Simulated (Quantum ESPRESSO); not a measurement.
**NaI (Fm-3m): thermal conductivity from displaced supercells**

Aim: the lattice thermal conductivity of NaI, from forces on displaced supercells.

What experiment has found for this phase:
- thermal conductivity 1.8 W/m/K near room temperature (given in “Combining the AFLOW GIBBS and Elastic Libraries to efficiently and robustly screen thermo-mechanical properties of solids”, 2017, arXiv:1611.05714)
- thermal conductivity 1.8 W/m/K near room temperature (given in “Predicting the lattice thermal conductivity of solids by solving the Boltzmann transport equation: AFLOW - AAPL an automated, accurate and efficient framework”, 2017, arXiv:1611.05481)

Main program and level: Quantum ESPRESSO 7.5; DFT PBE, scalar-relativistic, plane waves, GBRV ultrasoft pseudopotentials.

## Step 1: Set-up

Symmetry: Fm-3m, No. 225, cubic system. The conventional cell has a = 6.473 Å, b = 6.473 Å, c = 6.473 Å, α = 90.00°, β = 90.00°, γ = 90.00°. Nearest to Na lie 6 I at 3.24 Å. Nearest to I lie 6 Na at 3.24 Å. Farther neighbours and most contacts between anions are not listed.

Structure file:

```cif
data_structure
_symmetry_space_group_name_H-M 'Fm-3m'
_symmetry_Int_Tables_number 225
_cell_length_a 6.4728
_cell_length_b 6.4728
_cell_length_c 6.4728
_cell_angle_alpha 90.000
_cell_angle_beta 90.000
_cell_angle_gamma 90.000
_cell_volume 271.19
loop_
_atom_site_label
_atom_site_type_symbol
_atom_site_symmetry_multiplicity
_atom_site_Wyckoff_symbol
_atom_site_fract_x
_atom_site_fract_y
_atom_site_fract_z
_atom_site_occupancy
Na1 Na 4 a 0.00000 0.00000 0.00000 1
I1 I 4 b 0.50000 0.00000 0.00000 1
```

## Step 2: Probe on a coarse mesh

Before spending time, one coarse run tells the gap and the pressure of the starting cell.

probe.in

```
&control
   calculation = 'scf'
   prefix = 'x'
   outdir = './tmp'
   pseudo_dir = './pseudo'
   tprnfor = .true.
   tstress = .true.
   verbosity = 'high'
/
&system
   ibrav = 0
   nat = 2
   ntyp = 2
   ecutwfc = 45.0
   ecutrho = 270.0
   occupations = 'smearing'
   smearing = 'gaussian'
   degauss = 0.01
/
&electrons
   conv_thr = 1.0d-07
   mixing_beta = 0.7
   electron_maxstep = 100
/
ATOMIC_SPECIES
 Na     22.9898  Na.upf
 I     126.9045  I.upf
CELL_PARAMETERS angstrom
     0.000000000    3.236400000    3.236400000
     3.236400000    0.000000000    3.236400000
     3.236400000    3.236400000    0.000000000
ATOMIC_POSITIONS crystal
 Na     0.000000000   0.000000000   0.000000000
 I      0.500000000   0.500000000   0.500000000
K_POINTS automatic
 6 6 6 0 0 0
```

Started as:

```sh
$ OMP_NUM_THREADS=1 mpirun -n 8 pw.x -nk 8 -in probe.in > probe.out
```

Log:

```text
Program PWSCF v.7.5

     This program is part of the open-source Quantum ESPRESSO suite
     for quantum simulation of materials; please cite
         "P. Giannozzi et al., J. Phys.:Condens. Matter 21 395502 (2009);
         "P. Giannozzi et al., J. Phys.:Condens. Matter 29 465901 (2017);
         "P. Giannozzi et al., J. Chem. Phys. 152 154105 (2020);
     in publications or presentations arising from this work. More details at

     Message from routine setup:
     using ibrav=0 with symmetry is DISCOURAGED, use correct ibrav instead

     G-vector sticks info
     --------------------
     sticks:   dense  smooth     PW     G-vecs:    dense   smooth      PW
     Sum        1393     925    283                34327    18643    3119

     Using Slab Decomposition

     bravais-lattice index     =            0
     lattice parameter (alat)  =       8.6492  a.u.
     unit-cell volume          =     457.5233 (a.u.)^3
     number of atoms/cell      =            2
     number of atomic types    =            2
     number of electrons       =        16.00
     number of Kohn-Sham states=           12
     kinetic-energy cutoff     =      45.0000  Ry
     charge density cutoff     =     270.0000  Ry
     scf convergence threshold =      1.0E-07
     mixing beta               =       0.7000
     number of iterations used =            8  plain     mixing
     Exchange-correlation= SLA  PW   PBE  PBE
                           (   1   4   3   4   0   0   0)

     celldm(1)=   8.649202  celldm(2)=   0.000000  celldm(3)=   0.000000
     celldm(4)=   0.000000  celldm(5)=   0.000000  celldm(6)=   0.000000

     crystal axes: (cart. coord. in units of alat)
               a(1) = (   0.000000   0.707107   0.707107 )
               a(2) = (   0.707107   0.000000   0.707107 )
               a(3) = (   0.707107   0.707107   0.000000 )

     reciprocal axes: (cart. coord. in units 2 pi/alat)
               b(1) = ( -0.707107  0.707107  0.707107 )
               b(2) = (  0.707107 -0.707107  0.707107 )
               b(3) = (  0.707107  0.707107 -0.707107 )

     PseudoPot. # 1 for Na read from file:
     ./pseudo/Na.upf
     Pseudo is Ultrasoft, Zval =  9.0
     Using radial grid of  819 points,  5 beta functions with:
                l(1) =   0
                l(2) =   0
                l(3) =   1
                l(4) =   1
                l(5) =   2
     Q(r) pseudized with  8 coefficients,  rinner =    1.250   1.250   1.250
                                                       1.250   1.250

     PseudoPot. # 2 for I  read from file:
     ./pseudo/I.upf
     Pseudo is Ultrasoft + core correction, Zval =  7.0
     Using radial grid of  893 points,  6 beta functions with:
                l(1) =   0
                l(2) =   0
                l(3) =   1
                l(4) =   1
                l(5) =   2
                l(6) =   2
     Q(r) pseudized with  8 coefficients,  rinner =    1.500   1.500   1.500
                                                       1.500   1.500

     atomic species   valence    mass     pseudopotential
     Na                9.00    22.98980     Na( 1.00)
     I                 7.00   126.90450     I ( 1.00)

     48 Sym. Ops., with inversion, found

                                    s                        frac. trans.

      isym =  1     identity

 cryst.   s( 1) = (     1          0          0      )
                  (     0          1          0      )
                  (     0          0          1      )

 cart.    s( 1) = (  1.0000000 -0.0000000  0.0000000 )
                  ( -0.0000000  1.0000000  0.0000000 )
                  ( -0.0000000  0.0000000  1.0000000 )

      isym =  2     180 deg rotation - cart. axis [0,0,1]

 cryst.   s( 2) = (     0          1         -1      )
                  (     1          0         -1      )
                  (     0          0         -1      )

 cart.    s( 2) = ( -1.0000000  0.0000000  0.0000000 )
                  (  0.0000000 -1.0000000  0.0000000 )
                  (  0.0000000 -0.0000000  1.0000000 )

      isym =  3     180 deg rotation - cart. axis [0,1,0]

 cryst.   s( 3) = (     0         -1          1      )
                  (     0         -1          0      )
                  (     1         -1          0      )

 cart.    s( 3) = ( -1.0000000 -0.0000000 -0.0000000 )
                  (  0.0000000  1.0000000 -0.0000000 )
                  (  0.0000000  0.0000000 -1.0000000 )

      isym =  4     180 deg rotation - cart. axis [1,0,0]

 cryst.   s( 4) = (    -1          0          0      )
                  (    -1          0          1      )
                  (    -1          1          0      )

 cart.    s( 4) = (  1.0000000  0.0000000 -0.0000000 )
                  ( -0.0000000 -1.0000000 -0.0000000 )
                  ( -0.0000000 -0.0000000 -1.0000000 )

      isym =  5     180 deg rotation - cart. axis [1,1,0]

 cryst.   s( 5) = (    -1          0          1      )
[...]
cart.    s( 5) = ( -0.0000000  1.0000000 -0.0000000 )
[...]
isym =  6     180 deg rotation - cart. axis [1,-1,0]

 cryst.   s( 6) = (     0         -1          0      )
[...]
cart.    s( 6) = (  0.0000000 -1.0000000 -0.0000000 )
[...]
isym =  7      90 deg rotation - cart. axis [0,0,-1]

 cryst.   s( 7) = (     0          1          0      )
[...]
cart.    s( 7) = (  0.0000000  1.0000000  0.0000000 )
[...]
isym =  8      90 deg rotation - cart. axis [0,0,1]

 cryst.   s( 8) = (     1          0         -1      )
[...]
cart.    s( 8) = ( -0.0000000 -1.0000000  0.0000000 )
[...]
isym =  9     180 deg rotation - cart. axis [1,0,1]

 cryst.   s( 9) = (    -1          1          0      )
[...]
cart.    s( 9) = (  0.0000000  0.0000000  1.0000000 )
[...]
isym = 10     180 deg rotation - cart. axis [-1,0,1]

 cryst.   s(10) = (     0          0         -1      )
[...]
cart.    s(10) = ( -0.0000000  0.0000000 -1.0000000 )
[...]
isym = 11      90 deg rotation - cart. axis [0,1,0]

 cryst.   s(11) = (     0          0          1      )
[...]
cart.    s(11) = ( -0.0000000 -0.0000000  1.0000000 )
[...]
isym = 12      90 deg rotation - cart. axis [0,-1,0]

 cryst.   s(12) = (     1         -1          0      )
[...]
cart.    s(12) = (  0.0000000 -0.0000000 -1.0000000 )
[...]
6.8331   9.1989   9.1989  10.4753

     occupation numbers
     1.0000   1.0000   1.0000   1.0000   1.0000   1.0000   1.0000   1.0000
     0.0000   0.0000   0.0000   0.0000

          k = 0.2357 0.0000-0.0000 (  2333 PWs)   bands (ev):

   -48.7949 -20.7116 -20.7109 -20.7109  -9.1846   1.0107   1.5258   1.5258
     6.4726   8.6853   9.7995  10.3088

     occupation numbers
     1.0000   1.0000   1.0000   1.0000   1.0000   1.0000   1.0000   1.0000
     0.0000   0.0000   0.0000   0.0000

          k = 0.3536 0.1179-0.1179 (  2337 PWs)   bands (ev):

   -48.7948 -20.7135 -20.7112 -20.7111  -9.0585   0.2655   1.3259   1.3630
     7.2265   8.5455   9.0222  10.3080

     occupation numbers
     1.0000   1.0000   1.0000   1.0000   1.0000   1.0000   1.0000   1.0000
     0.0000   0.0000   0.0000   0.0000

          k =-0.2357-0.4714 0.4714 (  2342 PWs)   bands (ev):

   -48.7948 -20.7151 -20.7115 -20.7111  -8.9502  -0.2432   1.0696   1.3285
     7.3977   8.4399   9.7855  10.0271

     occupation numbers
     1.0000   1.0000   1.0000   1.0000   1.0000   1.0000   1.0000   1.0000
     0.0000   0.0000   0.0000   0.0000

          k =-0.1179-0.3536 0.3536 (  2347 PWs)   bands (ev):

   -48.7948 -20.7147 -20.7118 -20.7108  -8.9762  -0.1218   0.9958   1.4507
     7.5775   8.5807   9.6504   9.7586

     occupation numbers
     1.0000   1.0000   1.0000   1.0000   1.0000   1.0000   1.0000   1.0000
     0.0000   0.0000   0.0000   0.0000

          k = 0.0000-0.2357 0.2357 (  2325 PWs)   bands (ev):

[...]
occupation numbers
[...]
k = 0.4714 0.0000-0.0000 (  2357 PWs)   bands (ev):

[...]
occupation numbers
[...]
k =-0.1179-0.5893 0.5893 (  2330 PWs)   bands (ev):

[...]
occupation numbers
[...]
k =-0.0000-0.4714 0.4714 (  2315 PWs)   bands (ev):

[...]
occupation numbers
[...]
k =-0.7071 0.0000 0.0000 (  2346 PWs)   bands (ev):

   -48.7948 -20.7145 -20.7122 -20.7122  -8.8917  -0.1646   0.9937   0.9937
     6.2327   7.2984  11.6134  13.0539

     occupation numbers
     1.0000   1.0000   1.0000   1.0000   1.0000   1.0000   1.0000   1.0000
     0.0000   0.0000   0.0000   0.0000

          k =-0.2357-0.4714 0.7071 (  2336 PWs)   bands (ev):

   -48.7948 -20.7141 -20.7123 -20.7113  -8.9574   0.0570   0.8239   1.2295
     7.6587   8.4884   8.7429  10.7742

     occupation numbers
     1.0000   1.0000   1.0000   1.0000   1.0000   1.0000   1.0000   1.0000
     0.0000   0.0000   0.0000   0.0000

          k =-0.1179-0.3536 0.5893 (  2328 PWs)   bands (ev):

   -48.7948 -20.7142 -20.7127 -20.7116  -8.9051   0.0208   0.5668   1.0919
     7.7617   8.3898   9.6244  10.2624

     occupation numbers
     1.0000   1.0000   1.0000   1.0000   1.0000   1.0000   1.0000   1.0000
     0.0000   0.0000   0.0000   0.0000

          k =-0.7071 0.2357 0.0000 (  2326 PWs)   bands (ev):

   -48.7948 -20.7139 -20.7127 -20.7123  -8.8854   0.0690   0.6336   0.8505
     7.0961   8.2472  10.3183  10.3796

     occupation numbers
     1.0000   1.0000   1.0000   1.0000   1.0000   1.0000   1.0000   1.0000
     0.0000   0.0000   0.0000   0.0000

     the Fermi energy is     2.3076 ev

!    total energy              =    -161.18442733 Ry
     estimated scf accuracy    <       0.00000005 Ry
     smearing contrib. (-TS)   =      -0.00000000 Ry
     internal energy E=F+TS    =    -161.18442733 Ry

     The total energy is F=E-TS. E is the sum of the following terms:
     one-electron contribution =     -85.39181943 Ry
     hartree contribution      =      46.98775840 Ry
     xc contribution           =     -62.82702677 Ry
     ewald contribution        =     -59.95333953 Ry

     convergence has been achieved in   6 iterations

     Forces acting on atoms (cartesian axes, Ry/au):

     atom    1 type  1   force =     0.00000000   -0.00000000   -0.00000000
     atom    2 type  2   force =    -0.00000000   -0.00000000    0.00000000
     The non-local contrib.  to forces
     atom    1 type  1   force =    -0.00000000   -0.00000000    0.00000000
     atom    2 type  2   force =    -0.00000000    0.00000000    0.00000000
     The ionic contribution  to forces
     atom    1 type  1   force =    -0.00000000   -0.00000000   -0.00000000
     atom    2 type  2   force =    -0.00000000    0.00000000   -0.00000000
     The local contribution  to forces
     atom    1 type  1   force =    -0.00000000   -0.00000000   -0.00000000
     atom    2 type  2   force =     0.00000000    0.00000000    0.00000000
     The core correction contribution to forces
     atom    1 type  1   force =     0.00000000    0.00000000    0.00000000
     atom    2 type  2   force =     0.00000000   -0.00000000    0.00000000
     The Hubbard contrib.    to forces
     atom    1 type  1   force =     0.00000000    0.00000000    0.00000000
     atom    2 type  2   force =     0.00000000    0.00000000    0.00000000
     The SCF correction term to forces
     atom    1 type  1   force =     0.00000000   -0.00000000   -0.00000000
     atom    2 type  2   force =     0.00000000    0.00000000    0.00000000

     Total force =     0.000000     Total SCF correction =     0.000000

     Computing stress (Cartesian axis) and pressure

          total   stress  (Ry/bohr**3)                   (kbar)     P=        4.56
   0.00003100   0.00000000   0.00000000            4.56        0.00        0.00
   0.00000000   0.00003100   0.00000000            0.00        4.56        0.00
   0.00000000   0.00000000   0.00003100            0.00        0.00        4.56

     kinetic stress (kbar)   5046.27     -0.00     -0.00
                               -0.00   5046.27     -0.00
                               -0.00     -0.00   5046.27

     local   stress (kbar)   8874.29      0.00      0.00
                                0.00   8874.29     -0.00
                                0.00     -0.00   8874.29

     nonloc. stress (kbar) -10212.88      0.00      0.00
                                0.00 -10212.88     -0.00
                                0.00     -0.00 -10212.88

     hartree stress (kbar)   5035.91     -0.00     -0.00
                               -0.00   5035.91      0.00
                               -0.00      0.00   5035.91

     exc-cor stress (kbar)  11624.82      0.00     -0.00
                                0.00  11624.82     -0.00
                               -0.00     -0.00  11624.82

     corecor stress (kbar) -13938.35      0.00      0.00
                                0.00 -13938.35      0.00
                                0.00      0.00 -13938.35

     ewald   stress (kbar)  -6425.50      0.00     -0.00
                                0.00  -6425.50      0.00
                               -0.00      0.00  -6425.50

     hubbard stress (kbar)      0.00      0.00      0.00
                                0.00      0.00      0.00
                                0.00      0.00      0.00

     DFT-D   stress (kbar)      0.00      0.00      0.00
[...]
XDM     stress (kbar)      0.00      0.00      0.00
[...]
dft-nl  stress (kbar)      0.00      0.00      0.00
                                0.00      0.00      0.00
                                0.00      0.00      0.00

     TS-vdW  stress (kbar)      0.00      0.00      0.00
                                0.00      0.00      0.00
                                0.00      0.00      0.00

     MDB     stress (kbar)      0.00      0.00      0.00
                                0.00      0.00      0.00
                                0.00      0.00      0.00

     3D-RISM stress (kbar)      0.00      0.00      0.00
                                0.00      0.00      0.00
                                0.00      0.00      0.00

     Writing all to output data dir ./tmp/x.save/ :
     XML data file, charge density, pseudopotentials, collected wavefunctions

   JOB DONE.
```

Elapsed: 2.2 s, on 8 MPI ranks of Arm Neoverse V2, shared host.

This step gave:

```
volume per atom   : 33.90 Å³
pressure          : 0.4560 GPa
gap on the k-mesh : 3.640 eV
```

The start is under 0.46 GPa at this level and looks like an insulator or semiconductor on this mesh.

[end of part 1 of 5]

[Logs are printed without paths, hosts, clocks, repeated set-up lines and the standing remarks that a program may print on its own settings, such as how far it seeks lower states.]

[Hosts, paths, dates, database ids (printed as entryN), source tags and the programs' standing remarks are cut or masked in the printed files.]

[A step with changed settings may run another functional than the one named; its input shows which.]

[Of the runs on displaced cells, only some may be shown.]
